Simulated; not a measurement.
# BaTiO3: what the settings do to the optical spectrum, part 2 of 2

Aim: to see which settings the spectrum of BaTiO3 depends on, and what each costs.

DFT, PBE, plane-wave PAW, default files, scalar-relativistic, independent-particle optical response without local fields.

So far, electronic dielectric constant ε∞, mean over x, y and z (by symmetry where fewer were run): step 2 (spectrum) 6.84.

In doubt: masses and optical values from hybrid runs of this build are listed as unsure, which bears on optical spectra.

**6. Functional r2SCAN**

r2SCAN is a meta-GGA; through the kinetic-energy density it tends to open gaps somewhat over a GGA.

This step: DFT, r2SCAN, plane-wave PAW, default files, scalar-relativistic, independent-particle optical response without local fields.

Input file input.yaml:

```yaml
crystal:
  lattice:
    - [4.006, 0.0, 0.0]
    - [0.0, 4.006, 0.0]
    - [0.0, 0.0, 4.006]
  atoms:
    - { symbol: Ba, position: [0.5, 0.5, 0.5] }
    - { symbol: Ti, position: [0.0, 0.0, 0.0] }
    - { symbol: O, position: [0.0, 0.0, 0.5] }
    - { symbol: O, position: [0.0, 0.5, 0.0] }
    - { symbol: O, position: [0.5, 0.0, 0.0] }
kpoints:
  mp_grid: { grid: [6, 6, 6] }
scf:
  occupations: { method: fixed }
hamiltonian:
  xc: r2scan
  pseudopotentials: { kind: paw }
output:
  optics:
    e_range: [0, 20]
    de: 0.05
    sigma: 0.1
    nscf_kmesh: { grid: [6, 6, 6] }
    bands: { spectra_wanted_up_to: 20 }
```

Run with:

```console
$ dft run input.yaml --threads 4 --pin off --max-ram 8192MiB --backend cpu --events-out ev --progress --plain --runs-dir out
```

Numbers of over 12 decimals in the logs are rounded to 6 here.

Log:

```text
[...]
Crystal: 5 atoms, lattice volume = 64.288 Å³
Basis set: ecut = 500 eV, 1647 PW (Γ), exchange–correlation on 120×120×120 points (64 copies of the dense FFT grid, shifted against one another)
Bands: 25, of which v1, the nominal top of the filled ones, is band 20 counted from 1 (19 counted from 0)
[...]
k-points: 20 of 216
[...]
SCF 1 converged in 10 iterations: F = -10183.790401 eV  dr2 = 1.39e-12
[...]
SCF converged after 10 iterations
Free energy (F): -10183.790401 eV
[...]
Fermi energy:    9.955497 eV
[...]
(head of the table of spectra)
# eps_inf(xx yy zz) = 6.055774 6.055774 6.055774
# eps_inf_bands = all
# eps_inf_summed_bands(xx yy zz) = 5.977343 5.977343 5.977343
# eps_inf_completed(xx yy zz) = 6.055774 6.055774 6.055774
# k_sum = mesh_cells
# eps2_relative_error = 0.0014
# eps_inf_relative_error = 0.0039
# f_sum_n_eff(xx yy zz) = 27.594845 27.594845 27.594845 of n_electrons = 40.000000
# f_sum_n_eff_momentum_only(xx yy zz) = 22.072434 22.072434 22.072434
# n_bands = 56
# n_bands_set_by = photon_energy
# valid_up_to_ev = 28.385621
# evaluated_top_ev = 91.800000
# all_electron_strengths = true
# band_completion = completed
# lanczos_steps = 8
# wanted_up_to_ev = 20.000000
# change_inside_cells = 0.0009 (estimated)
```

Run time: 19 s. Hardware: 4 threads of Intel Xeon Platinum 8259CL at 2.50GHz (Skylake/Cascade Lake), shared host; peak memory 1 GiB; 69 s of CPU time.

Read-outs, printed or worked out from the files:

```
electronic dielectric constant ε∞, mean over x, y and z (by symmetry where fewer were run)                                                          : 6.056
absorption onset, first axis (α over 10⁴ cm⁻¹, or the direct gap if that lies higher)                                                               : 2.284 eV
main peak of Im epsilon, first axis                                                                                                                 : 4.584 eV
centre of weight of the strongest loss peak in the window                                                                                           : 13.96 eV
photocurrent from vertical transitions in a film 500 nm thick on a perfect mirror (two passes), AM1.5G, no front reflection, all carriers collected : 8.990 mA/cm²
least direct gap on the mesh                                                                                                                        : 2.267 eV
spectra valid up to                                                                                                                                 : 28.39 eV
program's estimate of the k-sum error in Im epsilon                                                                                                 : 0.14 %
electrons in the f-sum                                                                                                                              : 27.59
```

The runs together. Table of Im ε by photon energy; read off at these points:

| photon energy (eV) | base run | functional r2SCAN |
| --- | --- | --- |
| 1.50 | 0 | 0 |
| 2.00 | 0.578 | 1.5e-5 |
| 2.50 | 2.53 | 0.920 |
| 3.00 | 4.12 | 2.90 |
| 3.50 | 6.42 | 4.26 |
| 4.00 | 9.59 | 6.27 |
| 4.25 | 9.84 | 7.92 |
| 4.50 | 5.57 | 9.11 |
| 4.60 | 5.10 | 9.28 |
| 5.00 | 3.56 | 4.69 |
| 5.50 | 2.77 | 2.85 |
| 6.00 | 2.52 | 2.48 |
| 6.50 | 4.08 | 2.31 |
| 7.00 | 4.64 | 3.87 |
| 7.50 | 3.59 | 3.86 |
| 8.00 | 3.83 | 2.91 |
| 8.50 | 5.06 | 3.03 |
| 8.80 | 5.41 | 3.78 |
| 9.00 | 4.80 | 4.30 |
| 9.50 | 4.09 | 4.50 |
| 10.00 | 4.71 | 3.86 |
| 10.50 | 4.44 | 4.63 |
| 11.00 | 3.58 | 3.83 |
| 11.50 | 2.75 | 2.87 |
| 12.00 | 2.68 | 2.72 |
| 12.50 | 1.35 | 2.89 |
| 13.00 | 1.17 | 1.68 |
| 13.50 | 0.999 | 1.15 |
| 14.00 | 0.768 | 0.922 |
| 14.50 | 0.399 | 0.706 |
| 15.00 | 0.446 | 0.645 |
| 15.50 | 1.27 | 0.398 |
| 16.00 | 1.16 | 0.568 |
| 16.50 | 1.31 | 1.09 |
| 17.00 | 2.10 | 1.39 |
| 17.50 | 2.72 | 1.49 |
| 18.00 | 4.14 | 1.91 |
| 18.50 | 4.65 | 2.44 |
| 19.00 | 5.05 | 4.23 |
| 19.25 | 4.23 | 4.89 |
| 19.50 | 3.04 | 4.69 |
| 20.00 | 2.22 | 4.56 |

ε∞ goes from 6.84 to 6.06, the least direct gap goes from 1.91 to 2.27 eV, the onset goes from 1.93 to 2.28 eV and the main peak goes from 4.25 to 4.58 eV, at 1.3 times the base run's time.

**7. Static response with local fields, r2SCAN**

A static field by perturbation theory: the induced potential is included, and the Born charges come with it.

This step: DFT, r2SCAN, plane-wave PAW, default files, scalar-relativistic, static field response by perturbation theory with local fields.

input.yaml: that of step 6 with these lines changed.

```diff
@@ -18,8 +18,2 @@
   pseudopotentials: { kind: paw }
-output:
-  optics:
-    e_range: [0, 20]
-    de: 0.05
-    sigma: 0.1
-    nscf_kmesh: { grid: [6, 6, 6] }
-    bands: { spectra_wanted_up_to: 20 }
+dielectric: {}
```

Log:

```text
[...]
Crystal: 5 atoms, lattice volume = 64.288 Å³
Basis set: ecut = 500 eV, 1647 PW (Γ), exchange–correlation on 120×120×120 points (64 copies of the dense FFT grid, shifted against one another)
Bands: 25, of which v1, the nominal top of the filled ones, is band 20 counted from 1 (19 counted from 0)
[...]
k-points: 40 of 216 (irreducible under 8 space group operations, time reversal used)
[...]
SCF 1 converged in 9 iterations: F = -10183.790401 eV  dr2 = 2.80e-11
[...]
DFPT response loops at Γ: preconditioner auto → none (the input reference at scf.mixing.eps_inf says where Resta's filter doesn't serve); β = 0.50; Broyden in place of MSR1
[...]
Bands: 21, of which v1, the nominal top of the filled ones, is band 20 counted from 1 (19 counted from 0)
k-points: 20 of 512
[...]
SCF 1 converged in 4 iterations: F = -10183.777268 eV  dr2 = 1.11e-8
[...]
SCF converged after 9 iterations
Free energy (F): -10183.790401 eV
[...]
Fermi energy:    9.955497 eV
[...]
ε∞ (high-frequency dielectric tensor):
[...]
solved inside a basis spanned on kpoints, on 8×8×8 k-points, its susceptibility summed on 10×10×10: ε∞ is read to err by 2.0e-2, Z* by 2.9e-2 e (field_mesh: kpoints solves on kpoints); Z* is corrected for what the basis lacks
```

The job ended after 43 s (4 threads; peak memory 1 GiB; 2.5 min of CPU time).

ε∞ with local fields:

```
6.06 0.00 0.00
0.00 6.06 0.00
0.00 0.00 6.06
```

Diagonal elements. Born, by row:

```csv
atom,Z*xx (e),Z*yy (e),Z*zz (e)
Ba1,2.732,2.732,2.732
Ti2,7.216,7.216,7.216
O3,-2.112,-2.112,-5.724
O4,-2.112,-5.724,-2.112
O5,-5.724,-2.112,-2.112
```

The ε∞ with local fields is isotropic, 6.06.

**8. The ladder**

Missteps, static runs and runs along another axis are left out of this table.

Times are for 4 threads of Intel Xeon Platinum 8259CL at 2.50GHz (Skylake/Cascade Lake), shared host. The runs compared:

| no. | run | electronic dielectric constant ε∞, mean over x, y and z (by symmetry where fewer were run) | least direct gap on the mesh (eV) | time | memory (GiB) |
| --- | --- | --- | --- | --- | --- |
| 1 | spectrum | 6.836 | 1.913 | 14 s | 0.87 |
| 2 | base functional on a coarse mesh, 5×5×5 (k not converged) | 6.631 | 1.896 | 2.5 s | 0.40 |
| 3 | hybrid HSE06 (k not converged) | 4.674 | 3.275 | 5.9 min | 1.4 |
| 4 | functional LDA | 7.040 | 1.824 | 14 s | 0.88 |
| 5 | functional r2SCAN | 6.056 | 2.267 | 19 s | 1.0 |

**9. What came out**

| Quantity | Value |
| --- | --- |
| electronic dielectric constant ε∞, mean over x, y and z (by symmetry where fewer were run) (independent particles) | 6.84 |
| absorption onset, first axis (α over 10⁴ cm⁻¹, or the direct gap if that lies higher) | 1.93 eV |
| main peak of Im epsilon, first axis | 4.25 eV |
| centre of weight of the strongest loss peak in the window, first axis | 13.4 eV |
| photocurrent from vertical transitions in a film 500 nm thick on a perfect mirror (two passes), AM1.5G, no front reflection, all carriers collected | 15.8 mA/cm² |
| electronic dielectric constant ε∞, mean over x, y and z (by symmetry where fewer were run) (static response with local fields, r2SCAN) | 6.06 |

ε∞ moves most in “hybrid HSE06, against base functional on a coarse mesh, 5×5×5” (-30 %), “functional r2SCAN” (-11 %) and “functional LDA” (+3 %). Absorption passes 10⁴ cm⁻¹ from the direct gap on, 1.91 eV, inside the visible range. Across the runs of step 8 the electronic dielectric constant ε∞, mean over x, y and z (by symmetry where fewer were run) runs from 4.67 (hybrid HSE06 (k not converged)) to 7.04 (functional LDA), while the wall time spans a factor of 139. In the base spectrum excitons and phonon-assisted transitions are missing, and so are local fields; PBE gaps are as a rule too small, which pulls the onset down and ε∞ up. In the base run ε includes the program's bounded estimate of what the bands above those summed add. Spin-orbit coupling is left out although heavy atoms are present.

[Logs are printed without paths, hosts, clocks, repeated set-up lines and the standing remarks that a program may print on its own settings, such as how far it seeks lower states.]

[Hosts, paths, dates, database ids (printed as entryN), source tags and the programs' standing remarks are cut or masked in the printed files.]
